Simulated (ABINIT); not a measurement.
**InP (F-43m): G0W0 with ABINIT, start to end**

How does a plane-wave GW calculation on InP (F-43m) run from the first input to the gap?

Calculated with ABINIT 10.8.3; PBE and many-body steps on it, plane waves.

The database entry behind the starting cell differs from later determinations by our own check (0.1 to 0.3 % short, probably kX units), so it need not match the best structure at ambient conditions.

**1. Starting point**

Symmetry: F-43m, No. 216, cubic system. Conventional cell: a = 5.861 Å, b = 5.861 Å, c = 5.861 Å, α = 90.00°, β = 90.00°, γ = 90.00°. Nearest to In lie 4 P at 2.54 Å. Nearest to P lie 4 In at 2.54 Å. Farther neighbours are not listed.

The cell and positions come from the Crystallography Open Database and are kept as given unless a step says otherwise.

**2. Ground state**

This step: ABINIT 10.8.3; DFT, PBE, plane waves, norm-conserving pseudopotentials.

The ground-state density comes first.

Input file run.abi:

```
acell 3*1.0 Angstrom
rprim 
  0.000000000000 2.930500000000 2.930500000000
  2.930500000000 -0.000000000000 2.930500000000
  2.930500000000 2.930500000000 0.000000000000
ntypat 2
znucl 49 15
natom 2
typat 1 2
xred 
  0.000000000000 0.000000000000 0.000000000000
  0.250000000000 0.250000000000 0.250000000000
pp_dirpath "pseudos"
pseudos "In.upf, P.upf"
ecut 33
ngkpt 6 6 6
nshiftk 1
shiftk 0 0 0
kptopt 1
chksymbreak 0
nband 18
occopt 1
tolvrs 1e-10
nstep 60
prtwf 0
optforces 0
optstress 0
indata_prefix "in"
outdata_prefix "out"
tmpdata_prefix "tmp"
```

Command:

```sh
OMP_NUM_THREADS=1 mpirun -n 8 abinit run.abi > log
```

Numbers of over 12 decimals in the logs are rounded to 6 here.

What it wrote:

```text
.Version 10.8.3 of ABINIT. v10.8.2 released Aug 2026.

 Symmetries : space group F-4 3 m (#216); Bravais cF (face-center cubic)
================================================================================
 Values of the parameters that define the memory need of the present run
     intxc =       0    ionmov =       0      iscf =       7    lmnmax =       6
     lnmax =       6     mgfft =      45  mpssoang =       3    mqgrid =    3001
     natom =       2  nloc_mem =       1    nspden =       1   nspinor =       1
    nsppol =       1      nsym =      24    n1xccc =    2501    ntypat =       2
    occopt =       1   xclevel =       2
-    mband =          18        mffmem =           1         mkmem =           2
       mpw =        3100          nfft =       91125          nkpt =          16
================================================================================
  Rough estimation (10% accuracy) of disk space for files :
================================================================================

--------------------------------------------------------------------------------
------------- Echo of variables that govern the present computation ------------
--------------------------------------------------------------------------------
 -outvars: echo values of preprocessed input variables --------
            acell      1.8897261259E+00  1.8897261259E+00  1.8897261259E+00 Bohr

      chksymbreak           0
             ecut      3.30000000E+01 Hartree
-          fftalg         312

              ixc     -101130
              kpt      0.00000000E+00  0.00000000E+00  0.00000000E+00
                       1.66666667E-01  0.00000000E+00  0.00000000E+00
                       3.33333333E-01  0.00000000E+00  0.00000000E+00
                       5.00000000E-01  0.00000000E+00  0.00000000E+00
                       1.66666667E-01  1.66666667E-01  0.00000000E+00
                       3.33333333E-01  1.66666667E-01  0.00000000E+00
                       5.00000000E-01  1.66666667E-01  0.00000000E+00
                      -3.33333333E-01  1.66666667E-01  0.00000000E+00
                      -1.66666667E-01  1.66666667E-01  0.00000000E+00
   [... 5 further rows ...]
                      -3.33333333E-01  3.33333333E-01  1.66666667E-01
                      -3.33333333E-01  5.00000000E-01  1.66666667E-01
         kptrlatt        6    0    0      0    6    0      0    0    6
          kptrlen      4.69901511E+01
P           mkmem           2
            natom           2
            nband          18
            ngfft          45      45      45
             nkpt          16
            nstep          60
             nsym          24
           ntypat           2
              occ      2.000000  2.000000  2.000000  2.000000  2.000000  2.000000
                       2.000000  2.000000  2.000000  2.000000  2.000000  2.000000
                       2.000000  0.000000  0.000000  0.000000  0.000000  0.000000
        optforces           0
        optstress           0
            prtwf           0
            rprim      0.0000000000E+00  2.9305000000E+00  2.9305000000E+00
[...]
spgroup         216

           tolvrs      1.00000000E-10

             xred      0.0000000000E+00  0.0000000000E+00  0.0000000000E+00
[...]
znucl       49.00000   15.00000

================================================================================

 chkinp: Checking input parameters for consistency.

================================================================================
== DATASET  1 ==================================================================
-   mpi_nproc: 8, omp_nthreads: 1 (-1 if OMP is not activated)

--- !DatasetInfo
iteration_state: {dtset: 1, }
dimensions: {natom: 2, nkpt: 16, mband: 18, nsppol: 1, nspinor: 1, nspden: 1, mpw: 3100, }
cutoff_energies: {ecut:  33.0, pawecutdg:  -1.0, }
electrons: {nelect:   2.60000000E+01, charge:   0.00000000E+00, occopt:   1.00000000E+00, tsmear:   1.00000000E-02, }

 Real(R)+Recip(G) space primitive vectors, cartesian coordinates (Bohr,Bohr^-1):
 R(1)=  0.0000000  5.5378424  5.5378424  G(1)= -0.0902879  0.0902879  0.0902879
 R(2)=  5.5378424  0.0000000  5.5378424  G(2)=  0.0902879 -0.0902879  0.0902879
 R(3)=  5.5378424  5.5378424  0.0000000  G(3)=  0.0902879  0.0902879 -0.0902879
 Unit cell volume ucvol=  3.3966576E+02 bohr^3
 Angles (23,13,12)=  6.00000000E+01  6.00000000E+01  6.00000000E+01 degrees

 getcut: wavevector=  0.0000  0.0000  0.0000  ngfft=  45  45  45
         ecut(hartree)=     33.000   => boxcut(ratio)=   2.17258

--- Pseudopotential description ------------------------------------------------
- In Generated using ONCVPSP code by D. R. Hamann
- 49.00000  21.00000  171031                  znucl, zion, pspdat
12 -101130 2 -1 1964                          pspcod,pspxc,lmax,lloc,mmax
     nproj     2     2     2
  pspatm : epsatm=   33.77322108
         --- l  ekb(1:nproj) -->
[...]
pspatm: atomic psp has been read  and splines computed

- P Generated using ONCVPSP code by D. R. Hamann
- 15.00000   5.00000  171031                  znucl, zion, pspdat
12 -101130 2 -1 1298                          pspcod,pspxc,lmax,lloc,mmax
     nproj     2     2     2
  pspatm : epsatm=    8.05910421
         --- l  ekb(1:nproj) -->
[...]
2   -3.154982   -0.827415
 pspatm: atomic psp has been read  and splines computed

   1.08764046E+03                                ecore*ucvol(ha*bohr**3)
--------------------------------------------------------------------------------

_setup2: Arith. and geom. avg. npw (full set) are    3076.875    3076.851

================================================================================

--- !BeginCycle
iteration_state: {dtset: 1, }
solver: {iscf: 7, nstep: 60, nline: 4, wfoptalg: 0, }
tolerances: {tolvrs: 1.00E-10, }

     iter   Etot(hartree)      deltaE(h)  residm     vres2
 ETOT  1  -205.97379630002    -2.060E+02 2.231E-01 2.035E+02
 ETOT  2  -206.37873386066    -4.049E-01 1.252E-02 2.815E+01
 ETOT  3  -206.38174677282    -3.013E-03 2.083E-02 7.750E-01
 ETOT  4  -206.38178877304    -4.200E-05 7.453E-04 6.304E-02
 ETOT  5  -206.38179190036    -3.127E-06 1.917E-04 6.390E-03
 ETOT  6  -206.38179338651    -1.486E-06 1.096E-03 2.070E-03
 ETOT  7  -206.38179369326    -3.067E-07 7.848E-05 4.100E-06
 ETOT  8  -206.38179369380    -5.420E-10 2.939E-04 8.570E-08
 ETOT  9  -206.38179369381    -1.276E-11 1.631E-05 3.250E-09
 ETOT 10  -206.38179369381    -2.530E-12 5.739E-05 2.705E-10
 ETOT 11  -206.38179369381    -6.253E-13 3.083E-06 1.165E-11

 At SCF step   11       vres2   =  1.17E-11 < tolvrs=  1.00E-10 =>converged.

--- !ResultsGS
iteration_state: {dtset: 1, }
comment   : Summary of ground state results
lattice_vectors:
- [  0.0000000,   5.5378424,   5.5378424, ]
- [  5.5378424,  -0.0000000,   5.5378424, ]
- [  5.5378424,   5.5378424,   0.0000000, ]
lattice_lengths: [   7.83169,    7.83169,    7.83169, ]
lattice_angles: [ 60.000,  60.000,  60.000, ] # degrees, (23, 13, 12)
lattice_volume:   3.3966576E+02
convergence: {deltae: -6.253E-13, res2:  1.165E-11, residm:  3.083E-06, diffor:  0.000E+00, }
etotal    :  -2.06381794E+02
entropy   :   0.00000000E+00
fermie    :   1.82435607E-01
cartesian_stress_tensor: null
pressure_GPa: null
xred      :
- [  0.0000E+00,   0.0000E+00,   0.0000E+00, In]
- [  2.5000E-01,   2.5000E-01,   2.5000E-01,  P]
cartesian_forces: null
force_length_stats: {min: null, max: null, mean: null, }

 Integrated electronic density in atomic spheres:
 ------------------------------------------------
 Atom  Sphere_radius  Integrated_density
    1        2.00000         17.85064401
    2        2.00000          2.75896772
================================================================================

 ----iterations are completed or convergence reached----

 Mean square residual over all n,k,spin=   10.723E-09; max=  30.825E-07
 reduced coordinates (array xred) for    2 atoms
       0.000000000000      0.000000000000      0.000000000000
       0.250000000000      0.250000000000      0.250000000000
 rms dE/dt=  0.0000E+00; max dE/dt=  0.0000E+00; dE/dt below (all hartree)
    1       0.000000000000      0.000000000000      0.000000000000
    2       0.000000000000      0.000000000000      0.000000000000

 cartesian coordinates (angstrom) at end:
    1      0.000000     0.000000     0.000000
    2      1.465250     1.465250     1.465250
 length scales=  1.889726125908  1.889726125908  1.889726125908 bohr
              =  1.000000000000  1.000000000000  1.000000000000 angstroms
 prteigrs : about to open file out_EIG
 Fermi (or HOMO) energy (hartree) =   0.18244   Average Vxc (hartree)=  -0.34806
 Eigenvalues (hartree) for nkpt=  16  k points:
 kpt#   1, nband= 18, wtk=  0.00463, kpt=  0.0000  0.0000  0.0000 (reduced coord)
  -4.04594   -2.51987   -2.51987   -2.51987   -0.33970   -0.33970   -0.33970   -0.33420
  -0.33420   -0.24085    0.18244    0.18244    0.18244    0.20849    0.33265    0.33265
   0.33265    0.49824
 prteigrs : prtvol=0 or 1, do not print more k-points.

--- !EnergyTerms
iteration_state     : {dtset: 1, }
comment             : Components of total free energy in Hartree
kinetic             :  7.02144370806368E+01
hartree             :  7.44753590612905E+01
xc                  : -3.01419855988576E+01
Ewald energy        : -1.04054616797132E+02
psp_core            :  3.20209033028539E+00
local_psp           : -2.04256010233885E+02
non_local_psp       : -1.58210675361525E+01
total_energy        : -2.06381793693814E+02
total_energy_eV     : -5.61593470234075E+03
band_energy         : -2.64771403849233E+01

== END DATASET(S) ==============================================================
================================================================================

 -outvars: echo values of variables after computation  --------
           etotal     -2.0638179369E+02
            nband          18
             nkpt          16
          spgroup         216
 [... the other variables as echoed above ...]

 Calculation completed.
```

Run time: 5.6 s. Hardware: 8 MPI ranks of INTEL XEON PLATINUM 8581C at 2.30GHz (Emerald Rapids), shared host; peak memory 0.67 GiB.

This step gave:

| Item | Value |
| --- | --- |
| total energy | -5615.9347 eV |
| gap | 0.7089 eV |
| k of the valence top | 0, 0, 0 |
| k of the conduction bottom | 0, 0, 0 |
| least direct gap | 0.7089 eV |

The gap is direct, at Γ.

(Continued in part 2 of 3.)

[Paths, hosts, dates, memory and timing lines, banners, echoed tables and standing remarks are left out of the program output.]

[Logs are printed without paths, hosts, clocks, repeated set-up lines and the standing remarks that a program may print on its own settings, such as how far it seeks lower states.]

[Runs of the session that timed out or met a known fault of the program may be left out.]

[Hosts, paths, dates, database ids (printed as entryN), source tags and the programs' standing remarks are cut or masked in the printed files.]

[G0W0 gaps are taken among the corrected bands and points alone; a level outside them can change the order at an edge.]

[Where the unnamed code stands beside ABINIT at settings called matched, ABINIT's density can come from a denser mesh and the files from another edition; pairs whose starting gaps differed by over 0.03 eV were left out, so agreement reads better than it is.]
